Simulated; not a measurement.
# BP (F-43m): Sb_B, q = 0

How does the lattice of BP (F-43m) respond to Sb_B at charge 0, and which states lie at the filling edge? The model is a cell of 54 host atoms with 1 B taken out and 1 Sb put in.

Main program and level: unnamed code; plane-wave PAW DFT, r2SCAN; relaxation and single points of a defect supercell.

## 1. The starting structure

The cell holds 54 atoms: 26 B, 27 P and 1 Sb. Cell: a = 9.623 Å, b = 9.623 Å, c = 9.623 Å, α = 60.0°, β = 60.0°, γ = 60.0°. It derives from BP (space group F-43m). Nearest the centre at fractional (0.667, 0.333, 0.667): Sb47 at 0.00 Å, P22 at 1.96 Å, P40 at 1.96 Å, P24 at 1.96 Å, P28 at 1.96 Å, B41 at 3.21 Å, B35 at 3.21 Å, B29 at 3.21 Å.

Coordinates:

```xyz
54
Lattice="0.0000 6.8046 6.8046 6.8046 0.0000 6.8046 6.8046 6.8046 0.0000" Properties=species:S:1:pos:R:3 pbc="T T T"
B     0.0000    0.0000    0.0000
P     3.4023    3.4023    3.4023
B     2.2682    2.2682    0.0000
P     5.6705    5.6705    3.4023
B     4.5364    4.5364    0.0000
P     7.9386    7.9386    3.4023
B     2.2682    0.0000    2.2682
P     5.6705    3.4023    5.6705
B     4.5364    2.2682    2.2682
P     7.9386    5.6705    5.6705
B     6.8046    4.5364    2.2682
P    10.2068    7.9386    5.6705
B     4.5364    0.0000    4.5364
P     7.9386    3.4023    7.9386
B     6.8046    2.2682    4.5364
P    10.2068    5.6705    7.9386
B     9.0727    4.5364    4.5364
P    12.4750    7.9386    7.9386
B     0.0000    2.2682    2.2682
P     3.4023    5.6705    5.6705
B     2.2682    4.5364    2.2682
P     5.6705    7.9386    5.6705
B     4.5364    6.8046    2.2682
P     7.9386   10.2068    5.6705
B     2.2682    2.2682    4.5364
P     5.6705    5.6705    7.9386
B     4.5364    4.5364    4.5364
P     7.9386    7.9386    7.9386
B     6.8046    6.8046    4.5364
P    10.2068   10.2068    7.9386
B     4.5364    2.2682    6.8046
P     7.9386    5.6705   10.2068
B     6.8046    4.5364    6.8046
P    10.2068    7.9386   10.2068
B     9.0727    6.8046    6.8046
P    12.4750   10.2068   10.2068
B     0.0000    4.5364    4.5364
P     3.4023    7.9386    7.9386
B     2.2682    6.8046    4.5364
P     5.6705   10.2068    7.9386
B     4.5364    9.0727    4.5364
P     7.9386   12.4750    7.9386
B     2.2682    4.5364    6.8046
P     5.6705    7.9386   10.2068
B     4.5364    6.8046    6.8046
P     7.9386   10.2068   10.2068
Sb    6.8046    9.0727    6.8046
P    10.2068   12.4750   10.2068
B     4.5364    4.5364    9.0727
P     7.9386    7.9386   12.4750
B     6.8046    6.8046    9.0727
P    10.2068   10.2068   12.4750
B     9.0727    9.0727    9.0727
P    12.4750   12.4750   12.4750
```

Screening for the image-charge correction: ε∞ = 9.31, ε0 = 9.42, computed on the host (DFPT, PBEsol, on the r2SCAN cell), and a cell off the functional's own equilibrium shifts the ionic part.

The cell's shortest repeat is 9.6 Å.

The run is spin-polarised, with the moment locked to 2 μB.

## 2. Relaxation, r2SCAN

Random displacements of about 0.05 Å break the site symmetry at the start, so that the relaxation can reach a distorted minimum if there is one. Forces are taken on a 2×2×2 shifted mesh. The moment is locked at 2 μB to get this spin state; other moments, where tried, are runs of their own.

The input, q0_M2.relax/input.yaml:

```yaml
crystal:
  lattice:
    - [0.0, 2.26818541, 2.26818541]
    - [2.26818541, 0.0, 2.26818541]
    - [2.26818541, 2.26818541, 0.0]
  atoms:
    - { symbol: B, position: [0.0, 0.0, 0.0] }
    - { symbol: P, position: [0.75, 0.75, 0.75] }
  supercell: [3, 3, 3]
  defects: [{ substitution: { at: 46, symbol: Sb } }]
basis:
  ecutwfc: 500
  xc_grid: 2
hamiltonian:
  xc: r2scan
  pseudopotentials: { kind: paw, paw: { folder: soft_1 } }
kpoints:
  mp_grid: { grid: [2, 2, 2], shift: [0.5, 0.5, 0.5] }
magnetization:
  spin_polarized: true
  initial_magnetization: 2
  spin_locking: { lock_magnetization: hard }
scf:
  occupations: { method: fixed }
  max_iter: 100
output:
  forces: true
  charged_corrections: { epsilon: 9.31, static_epsilon: 9.42 }
relax:
  f_tol: 0.02
  max_steps: 80
  random_displacement: { amplitude: 0.05, seed: 2413 }
checkpoint:
  write: "../q0_M2.relax.run"
  compress: false
  write_wavefunctions: true
  write_every: 100000
```

Run with:

```sh
$ dft run input.yaml --threads 4 --pin off --max-ram 7536MiB --backend cpu --events-out ev --progress --plain --runs-dir out
```

Numbers of over 12 decimals in the logs are rounded to 6 here.

Log:

```text
[... repeated set-up lines and file paths are left out, and long positions are rounded to six places ...]
Warning: This run holds its total moment fixed (magnetization.spin_locking.lock_magnetization: hard) and mixes its density by anderson or broyden (scf.mixing.algorithm, typed or taken by auto). [...]
Engine: dft, x86_64-unknown-linux-gnu
Pseudopotentials: kind: paw
Pseudopotential: B, paw, valence charge 3, recommended cutoff 500 eV (meta_gga), soft_1/B.paw
Pseudopotential: P, paw, valence charge 5, recommended cutoff 500 eV (meta_gga), soft_1/P.paw
Pseudopotential: Sb, paw, valence charge 15, recommended cutoff 500 eV (meta_gga), soft_1/Sb.paw
Functional definition: r2SCAN
  parameter k0 = 0.174
  parameter k1 = 0.065
  parameter a1 = 4.9479
  exchange = r2scan_x(k0 = k0, k1 = k1, a1 = a1)
  correlation = r2scan_c
Crystal: 54 atoms, lattice volume = 630.129 Å³
Basis set: ecut = 500 eV, 16049 PW (Γ), exchange–correlation on 144×144×144 points (8 copies of the dense FFT grid, shifted against one another)
Bands: 169, of which v1, the nominal top of the filled ones, is band 114 counted from 1 (113 counted from 0)
Symmetry: 1 space group operations
k-points: 4 of 8 (time reversal used)
Non-local potential: B, projectors of the file, l = 0: 2, l = 1: 2, l = 2: 1
Non-local potential: P, projectors of the file, l = 0: 2, l = 1: 2, l = 2: 1
Non-local potential: Sb, projectors of the file, l = 0: 2, l = 1: 2, l = 2: 2, l = 3: 1
PAW form: soft (Blöchl's): semilocal exchange-correlation on the pseudo side does not see the compensation charge
PAW frozen core: B, regenerated for the run's functional (the file was generated under x = pbe(κ = 0.804, μ = 0.219515), c = pbe(β = 0.066725))
PAW frozen core: P, regenerated for the run's functional (the file was generated under x = pbe(κ = 0.804, μ = 0.219515), c = pbe(β = 0.066725))
PAW frozen core: Sb, regenerated for the run's functional (the file was generated under x = pbe(κ = 0.804, μ = 0.219515), c = pbe(β = 0.066725))
PAW one-centre angular grid: B, 302 points (default); XC on 223 of its mesh's 2233 points in the sphere
PAW one-centre angular grid: P, 302 points (default); XC on 160 Gauss nodes
PAW one-centre angular grid: Sb, 590 points (default); XC on 160 Gauss nodes
Initial density: superposition of atomic densities (chi_scale 0.1, normalization cell)
Starting moments: Σ|m| = 2 μB on 54 of 54 sites
Initial wavefunctions: pseudopotential atomic-orbital guess
Functional: x = r2scan, c = r2scan; τ floored in thin density (d = 2e-4 eV/Å³)
SCF iter   1: F=—  HF=-31081.850064 eV  |F-HF|=—  |Δ(HF+E_count)|=         —  Δρ=4.29e-2 (↑4.19e-2 ↓4.29e-2)  dr2=5.04e1  dr2_τ=1.41e0  dr2_m=9.26e-3  M=2.000 μB ∫|m|=2.000 μB  β_m=1.20  ethr=3.10e-3  ⟨swp⟩=7.6  Hψ=5596  notcnv=0  defer=400
preconditioner: auto → Resta (q_TF=auto, 2.303 Å⁻¹)  ε∞=4.5  [insulator: Δε(μ)=0.030 eV  Ē_g=11.718 eV  n_scr=136 (ndim 8)  ℏωp=21.8 eV  f_vac=0.000  ε∞_Penn≈4.5]
spin=Collinear: Resta preconditioning applied to the charge; magnetization (m = ρ↑ − ρ↓) channel mixes plain (no charge-response kernel on spin).
SCF iter   2: F=—  HF=-31075.499058 eV  |F-HF|=—  |Δ(HF+E_count)|=    6.35e0  Δρ=2.94e-2 (↑2.93e-2 ↓2.94e-2)  dr2=2.23e1  dr2_τ=4.97e-2  dr2_m=1.10e-3  M=2.000 μB ∫|m|=2.004 μB  β_m=1.20  ethr=3.10e-3  ⟨swp⟩=3.0  Hψ=2118  notcnv=0  defer=414  κ⁻¹=1.0e0(r=1)
SCF iter   3: F=—  HF=-31072.296033 eV  |F-HF|=—  |Δ(HF+E_count)|=    3.20e0  Δρ=1.07e-2 (↑1.07e-2 ↓1.07e-2)  dr2=2.66e0  dr2_τ=1.01e-2  dr2_m=3.07e-4  M=2.000 μB ∫|m|=2.030 μB  β_m=1.20  ethr=3.10e-3  ⟨swp⟩=3.5  Hψ=1946  notcnv=0  defer=413  κ⁻¹=6.0e-2(r=2)
SCF iter   4: F=—  HF=-31072.180857 eV  |F-HF|=—  |Δ(HF+E_count)|=   1.15e-1  Δρ=5.21e-3 (↑5.18e-3 ↓5.21e-3)  dr2=7.41e-1  dr2_τ=1.99e-3  dr2_m=9.88e-5  M=2.000 μB ∫|m|=2.031 μB  β_m=1.20  ethr=1.16e-3  ⟨swp⟩=2.9  Hψ=2033  notcnv=0  defer=419  κ⁻¹=8.4e-3(r=3)
SCF iter   5: F=—  HF=-31072.151855 eV  |F-HF|=—  |Δ(HF+E_count)|=   2.90e-2  Δρ=1.07e-3 (↑1.06e-3 ↓1.07e-3)  dr2=2.91e-2  dr2_τ=4.30e-4  dr2_m=1.34e-4  M=2.000 μB ∫|m|=2.020 μB  β_m=1.20  ethr=3.25e-4  ⟨swp⟩=3.9  Hψ=1786  notcnv=0  defer=424  κ⁻¹=1.5e-4(r=4)
SCF iter   6: F=—  HF=-31072.155211 eV  |F-HF|=—  |Δ(HF+E_count)|=   3.36e-3  Δρ=7.59e-4 (↑7.59e-4 ↓7.54e-4)  dr2=9.18e-3  dr2_τ=1.33e-4  dr2_m=3.47e-5  M=2.000 μB ∫|m|=2.022 μB  β_m=1.20  ethr=1.28e-5  ⟨swp⟩=4.0  Hψ=2023  notcnv=0  defer=424  κ⁻¹=1.2e-4(r=5)
SCF iter   7: F=—  HF=-31072.158260 eV  |F-HF|=—  |Δ(HF+E_count)|=   3.05e-3  Δρ=3.25e-4 (↑3.25e-4 ↓3.20e-4)  dr2=1.49e-3  dr2_τ=3.39e-5  dr2_m=1.01e-5  M=2.000 μB ∫|m|=2.023 μB  β_m=1.20  ethr=4.03e-6  ⟨swp⟩=3.0  Hψ=2382  notcnv=0  defer=424  κ⁻¹=2.1e-5(r=6)
SCF iter   8: F=—  HF=-31072.158790 eV  |F-HF|=—  |Δ(HF+E_count)|=   5.29e-4  Δρ=1.79e-4 (↑1.79e-4 ↓1.77e-4)  dr2=4.25e-4  dr2_τ=6.56e-6  dr2_m=3.57e-6  M=2.000 μB ∫|m|=2.023 μB  β_m=1.20  ethr=6.53e-7  ⟨swp⟩=2.2  Hψ=1895  notcnv=0  defer=424  κ⁻¹=1.1e-5(r=7)
SCF iter   9: F=—  HF=-31072.159066 eV  |F-HF|=—  |Δ(HF+E_count)|=   2.76e-4  Δρ=3.29e-5 (↑2.98e-5 ↓3.29e-5)  dr2=1.53e-5  dr2_τ=2.04e-7  dr2_m=9.59e-7  M=2.000 μB ∫|m|=2.023 μB  β_m=1.20  ethr=1.87e-7  ⟨swp⟩=2.5  Hψ=1740  notcnv=0  defer=424  κ⁻¹=1.0e-6(r=8)
SCF iter  10: F=—  HF=-31072.159074 eV  |F-HF|=—  |Δ(HF+E_count)|=   7.91e-6  Δρ=1.46e-5 (↑1.34e-5 ↓1.46e-5)  dr2=3.38e-6  dr2_τ=1.16e-7  dr2_m=7.55e-8  M=2.000 μB ∫|m|=2.023 μB  β_m=1.20  ethr=4.39e-9  ⟨swp⟩=5.5  Hψ=4304  notcnv=0  κ⁻¹=2.5e-7(r=8)
SCF iter  11: F=-31072.159072 eV  HF=-31072.159072 eV  |F-HF|=6.38e-7  |Δ(HF+E_count)|=   1.26e-6  Δρ=6.96e-6 (↑6.96e-6 ↓6.87e-6)  dr2=7.27e-7  dr2_τ=4.08e-8  dr2_m=1.33e-8  M=2.000 μB ∫|m|=2.023 μB  ethr=1.48e-9  ⟨swp⟩=4.4  Hψ=3756  notcnv=0
SCF 1 converged in 11 iterations: F = -31072.159072 eV  dr2 = 7.27e-7
  greatest PAW one-centre occupation: 0.996 electrons in one spin orbital (limit 2), on the Sb atom at site 46 (counted from 0), in its partial waves of l = 2
relax step   1: F+E_penalty+E_count = -31072.15907183 eV  Δ(F+E_penalty+E_count) = +0.000e0 eV  max|allowed force component| = 1.244e1 eV/Å  Δτ_max = 0.0000 Å  (11 SCF iters, dr2 threshold 1.00e-5 eV, accepted)
[... the SCF cycles and remarks between the steps are left out from here to the last step ...]
relax step   2: F+E_penalty+E_count = -31081.78945260 eV  Δ(F+E_penalty+E_count) = -9.630e0 eV  max|allowed force component| = 4.659e0 eV/Å  Δτ_max = 0.1992 Å  (8 SCF iters, dr2 threshold 1.00e-4 eV, accepted)
[...]
relax step   7: F+E_penalty+E_count = -31085.38213971 eV  Δ(F+E_penalty+E_count) = -9.370e-4 eV  max|allowed force component| = 2.691e-2 eV/Å  Δτ_max = 0.0116 Å  (9 SCF iters, accepted)
relax step   8: F+E_penalty+E_count = -31085.38253086 eV  Δ(F+E_penalty+E_count) = -3.911e-4 eV  max|allowed force component| = 1.656e-2 eV/Å  Δτ_max = 0.0100 Å  (9 SCF iters, accepted)
relax step   9: F+E_penalty+E_count = -31085.38265986 eV  Δ(F+E_penalty+E_count) = -1.290e-4 eV  max|allowed force component| = 5.559e-3 eV/Å  Δτ_max = 0.0074 Å  (9 SCF iters, accepted)
SCF iter   1: F=—  HF=-31085.382852 eV  |F-HF|=—  |Δ(HF+E_count)|=         —  Δρ=3.73e-5 (↑3.73e-5 ↓3.05e-5)  dr2=1.99e-5  dr2_τ=6.14e-6  dr2_m=1.77e-6  M=2.000 μB ∫|m|=2.042 μB  β_m=1.20  ethr=7.12e-8  ⟨swp⟩=5.5  Hψ=3469  notcnv=0  defer=423
SCF iter   2: F=—  HF=-31085.382671 eV  |F-HF|=—  |Δ(HF+E_count)|=   1.81e-4  Δρ=2.55e-5 (↑2.55e-5 ↓2.05e-5)  dr2=1.31e-5  dr2_τ=2.10e-8  dr2_m=1.94e-7  M=2.000 μB ∫|m|=2.042 μB  β_m=1.20  ethr=8.71e-9  ⟨swp⟩=2.6  Hψ=2312  notcnv=0  defer=403  κ⁻¹=1.0e0(r=1)
SCF iter   3: F=—  HF=-31085.382671 eV  |F-HF|=—  |Δ(HF+E_count)|=   1.80e-7  Δρ=1.42e-5 (↑1.38e-5 ↓1.42e-5)  dr2=4.77e-6  dr2_τ=7.58e-9  dr2_m=4.38e-9  M=2.000 μB ∫|m|=2.042 μB  β_m=1.20  ethr=5.73e-9  ⟨swp⟩=2.0  Hψ=1835  notcnv=0  defer=403  κ⁻¹=2.4e-1(r=2)
SCF iter   4: F=—  HF=-31085.382671 eV  |F-HF|=—  |Δ(HF+E_count)|=   1.52e-8  Δρ=5.42e-6 (↑4.75e-6 ↓5.42e-6)  dr2=4.45e-7  dr2_τ=3.24e-9  dr2_m=5.42e-8  M=2.000 μB ∫|m|=2.042 μB  β_m=1.20  ethr=2.09e-9  ⟨swp⟩=2.0  Hψ=1774  notcnv=0  defer=403  κ⁻¹=1.6e-2(r=3)
SCF iter   5: F=—  HF=-31085.382671 eV  |F-HF|=—  |Δ(HF+E_count)|=   3.76e-7  Δρ=3.07e-6 (↑3.03e-6 ↓3.07e-6)  dr2=1.96e-7  dr2_τ=3.86e-10  dr2_m=7.88e-10  M=2.000 μB ∫|m|=2.042 μB  β_m=1.20  ethr=1.95e-10  ⟨swp⟩=3.0  Hψ=2291  notcnv=0  defer=403  κ⁻¹=4.4e-3(r=4)
SCF iter   6: F=—  HF=-31085.382671 eV  |F-HF|=—  |Δ(HF+E_count)|=   3.91e-8  Δρ=1.20e-6 (↑1.20e-6 ↓1.16e-6)  dr2=2.05e-8  dr2_τ=1.38e-10  dr2_m=1.45e-9  M=2.000 μB ∫|m|=2.042 μB  β_m=1.20  ethr=4.39e-11  ⟨swp⟩=4.5  Hψ=4087  notcnv=0  κ⁻¹=1.5e-3(r=5)
SCF iter   7: F=-31085.382671 eV  HF=-31085.382671 eV  |F-HF|=1.25e-9  |Δ(HF+E_count)|=   1.58e-8  Δρ=5.51e-7 (↑5.51e-7 ↓5.38e-7)  dr2=6.53e-9  dr2_τ=2.85e-11  dr2_m=1.90e-10  M=2.000 μB ∫|m|=2.042 μB  ethr=8.98e-12  ⟨swp⟩=3.9  Hψ=3287  notcnv=0
SCF 10 converged in 7 iterations: F = -31085.382671 eV  dr2 = 6.53e-9
relax step  10: F+E_penalty+E_count = -31085.38267105 eV  Δ(F+E_penalty+E_count) = -1.119e-5 eV  max|allowed force component| = 3.037e-3 eV/Å  Δτ_max = 0.0020 Å  (7 SCF iters, accepted)
NSCF: frozen V_eff on 4 k-points
the band table was solved once a step of the walk had ended and its energy, with any forces and stress, was formed, with the checks that follow a solve (8022 applications of the Hamiltonian). They found nothing against the state; [...]
iter 1 solved again at ethr=2.87e-12 eV; its pass at ethr=3.10e-3 eV (dr2=6.55e-9 eV) is discarded
SCF iter   1: F=—  HF=-31085.382671 eV  |F-HF|=—  |Δ(HF+E_count)|=         —  Δρ=5.52e-7 (↑5.52e-7 ↓5.40e-7)  dr2=6.55e-9  dr2_τ=2.86e-11  dr2_m=1.92e-10  M=2.000 μB ∫|m|=2.042 μB  β_m=1.20  ethr=2.87e-12  ⟨swp⟩=1.0  Hψ=3776  notcnv=0
SCF iter   2: F=-31085.382671 eV  HF=-31085.382671 eV  |F-HF|=8.40e-10  |Δ(HF+E_count)|=   1.84e-9  Δρ=4.09e-7 (↑4.09e-7 ↓3.96e-7)  dr2=3.95e-9  dr2_τ=1.31e-11  dr2_m=3.34e-11  M=2.000 μB ∫|m|=2.042 μB  ethr=2.87e-12  ⟨swp⟩=3.0  Hψ=2933  notcnv=0
SCF 11 converged in 2 iterations: F = -31085.382671 eV  dr2 = 3.95e-9
NSCF: frozen V_eff on 4 k-points
the band table was solved once a step of the walk had ended and its energy, with any forces and stress, was formed, with the checks that follow a solve (4950 applications of the Hamiltonian). They found nothing against the state; [...]
SCF converged after 2 iterations
Stability not checked: this state was not tested for a lower state beside it, because the mixer in use, unlike msr1, does not test its closes by its own steps (another_mixer; see scf.mixing.algorithm and scf.lower_state_search)
Magnetization: 2.0000 μB (115.0000 up, 113.0000 down)
Absolute magnetization: 2.0385 μB (∫|ρ↑−ρ↓|, with the PAW one-centre terms)
Spin contamination: 0.0044 ħ² per cell (⟨S²⟩ above its minimum at these occupations)
Per-site moments (μB) at R_I (Å): [(0.00761194, 0.807748), (0.010148, 0.794007), (0.00602649, 0.808033), [... 51 left out ...]
Free energy (F): -31085.382671 eV
Harris-Foulkes:  -31085.382671 eV  (|F-HF|=8.40e-10)
Internal energy: -31085.382671 eV  (E = F + TS)
E sigma→0 (E₀):  -31085.382671 eV
Fermi energy:    11.421840 (↑ 11.754843, ↓ 9.512504) eV
--- Per-component energies (eV) ---
  E_band       = 412.888707
  E_kinetic    = 3408.565352
  E_local      = -3503.646996  (includes V_loc(G=0)·N_el)
  E_nonlocal   = 1437.713777
  E_hartree    = 1297.087840
  E_xc         = -2811.441967
  E_vxc        = -3014.055031  (∫ρ·V_xc dr)
  E_paw        = -21922.735151  (= ΣΔE_a)
  E_vpaw       = -647.904501  (= ΣTr[D̂ρ^β])
  E_aug_tail   = 0.000052  (compensation charges beyond the density's cutoff)
  E_vtau       = 138.040689  (kinetic-family band-sum trace: ∫τ·v_τ [+ j·A + Jᵃ·Aᵃ] dr)
  E_ewald      = -8988.499396
  E_core_change = -2.426181  (= ΣΔE_core)
  E_smearing   = -0.000000  (= −TS)
  E_closure    = 0.000000  (closes the sum)
  Σ components = -31085.382671   (vs F -31085.382671, Δ=0.00e0)
--- Forces (eV/Å), atoms counted from 1 ---
  atom   1  B     -0.00057817     0.00032253    -0.00093815
  atom   2  P      0.00080497     0.00175509    -0.00000644
  [... 19 atoms left out ...]
  atom  22  P      0.00162874    -0.00263312    -0.00111749
  [... 1 atom left out ...]
  atom  24  P      0.00211774    -0.00180373     0.00020563
  atom  25  B      0.00060497     0.00051560    -0.00052780
  [... 2 atoms left out ...]
  atom  28  P     -0.00140621     0.00084264    -0.00161875
  atom  29  B     -0.00036722     0.00011839    -0.00002866
  [... 5 atoms left out ...]
  atom  35  B      0.00010309    -0.00069325     0.00074066
  [... 4 atoms left out ...]
  atom  40  P     -0.00015711     0.00037638     0.00301103
  atom  41  B      0.00021555    -0.00009924     0.00020759
  [... 3 atoms left out ...]
  atom  45  B     -0.00016330     0.00015802    -0.00045907
  [... 1 atom left out ...]
  atom  47  Sb     0.00070863     0.00136041     0.00018289
  [... 7 atoms left out ...]
  max |Σ_I F_I| component: 2.46e-3 eV/Å
--- Band table (eV; the first three rows and the last of 8) ---
  k-point 0 ↑: bands = ["-20.4617", "-20.4567", "-20.4423", "-20.3877", [... 161 left out ...] "16.1036", "16.1066", "17.0776", "17.0856"]
  k-point 1 ↑: bands = ["-20.4617", "-20.4567", "-20.4423", "-20.3877", [... 161 left out ...] "16.1146", "16.1394", "16.2075", "16.2331"]
  [... further k-points left out ...]
--- Relaxed structure (10 steps of the walk, 9 accepted, 0 SCFs on fresh bases) ---
  F+E_penalty+E_count = -31085.38267105 eV   max|allowed force component| = 3.037e-3 eV/Å
  atoms:
    - { symbol: B, position: [0.000747, -0.000290, 0.000785] }
    - { symbol: P, position: [0.249979, 0.250308, 0.249985] }
    [... 19 atoms left out ...]
    - { symbol: P, position: [0.565393, 0.231943, 0.565448] }
    [... 1 atom left out ...]
    - { symbol: P, position: [0.568014, 0.234558, 0.963745] }
    - { symbol: B, position: [0.327586, 0.334124, 0.005042] }
    [... 2 atoms left out ...]
    - { symbol: P, position: [0.567602, 0.631177, 0.567659] }
    - { symbol: B, position: [0.326487, 0.334473, 0.668005] }
    [... 5 atoms left out ...]
    - { symbol: B, position: [0.327435, 0.671434, 0.667719] }
    [... 4 atoms left out ...]
    - { symbol: P, position: [0.963536, 0.234618, 0.568126] }
    - { symbol: B, position: [0.667988, -0.007079, 0.668060] }
    [... 3 atoms left out ...]
    - { symbol: B, position: [0.667948, 0.334483, 0.326542] }
    [... 1 atom left out ...]
    - { symbol: Sb, position: [0.666188, 0.332223, 0.666255] }
    [... 7 atoms left out ...]
```

Wall time 5.8 min (4 threads of Intel Xeon Platinum 8488C (Sapphire Rapids), shared host); peak memory 3.7 GiB.

Relaxation path:

| step | energy less that of the first step (eV) | largest force component (eV/Å) |
| --- | --- | --- |
| 1 | 0.0000 | 12.4359 |
| 2 | -9.6304 | 4.6593 |
| 3 | -13.0881 | 0.8423 |
| 4 | -13.2181 | 0.1322 |
| 5 | -13.2176 | 0.2529 |
| 6 | -13.2221 | 0.0376 |
| 7 | -13.2231 | 0.0269 |
| 8 | -13.2235 | 0.0166 |
| 9 | -13.2236 | 0.0056 |
| 10 | -13.2236 | 0.0030 |

Relaxation step 5 was tried and not accepted.

The atoms that moved most (Å, from the sites as typed, ahead of the random displacement, the mean shift of all atoms taken out):

| atom | dx | dy | dz | length |
| --- | --- | --- | --- | --- |
| P22 | -0.246 | -0.247 | -0.246 | 0.426 |
| P28 | 0.218 | -0.217 | 0.218 | 0.376 |
| P24 | 0.214 | 0.213 | -0.210 | 0.368 |
| P40 | -0.209 | 0.212 | 0.213 | 0.367 |
| B29 | 0.016 | -0.040 | -0.040 | 0.059 |
| B45 | -0.040 | -0.041 | 0.016 | 0.059 |
| B41 | -0.040 | 0.015 | -0.040 | 0.059 |
| B11 | 0.012 | 0.038 | 0.038 | 0.055 |

The largest force component ends at 0.0030 eV/Å, within the tolerance of 0.02 eV/Å. The energy fell by 13.22 eV, counted from the randomly displaced start.

Neighbours of Sb47 at the end:

| atom | distance (Å) |
| --- | --- |
| P40 | 2.336 |
| P24 | 2.338 |
| P28 | 2.349 |
| P22 | 2.372 |
| B41 | 3.248 |
| B29 | 3.250 |
| B45 | 3.250 |
| B5 | 3.258 |
| B37 | 3.258 |
| B25 | 3.259 |
| B9 | 3.259 |
| B35 | 3.262 |
| B51 | 3.262 |
| B53 | 3.276 |
| B43 | 3.276 |
| B11 | 3.276 |

[end of part 1 of 2]

[Logs are printed without paths, hosts, clocks, repeated set-up lines and the standing remarks that a program may print on its own settings, such as how far it seeks lower states.]

[Hosts, paths, dates, database ids (printed as entryN), source tags and the programs' standing remarks are cut or masked in the printed files.]

[A defect's name tells the site on which it was built; relaxed atoms can leave that site.]

[For some hosts the program warned that the k-mesh of the response run may be too coarse for force constants and the static dielectric constant; such warnings are not shown here.]
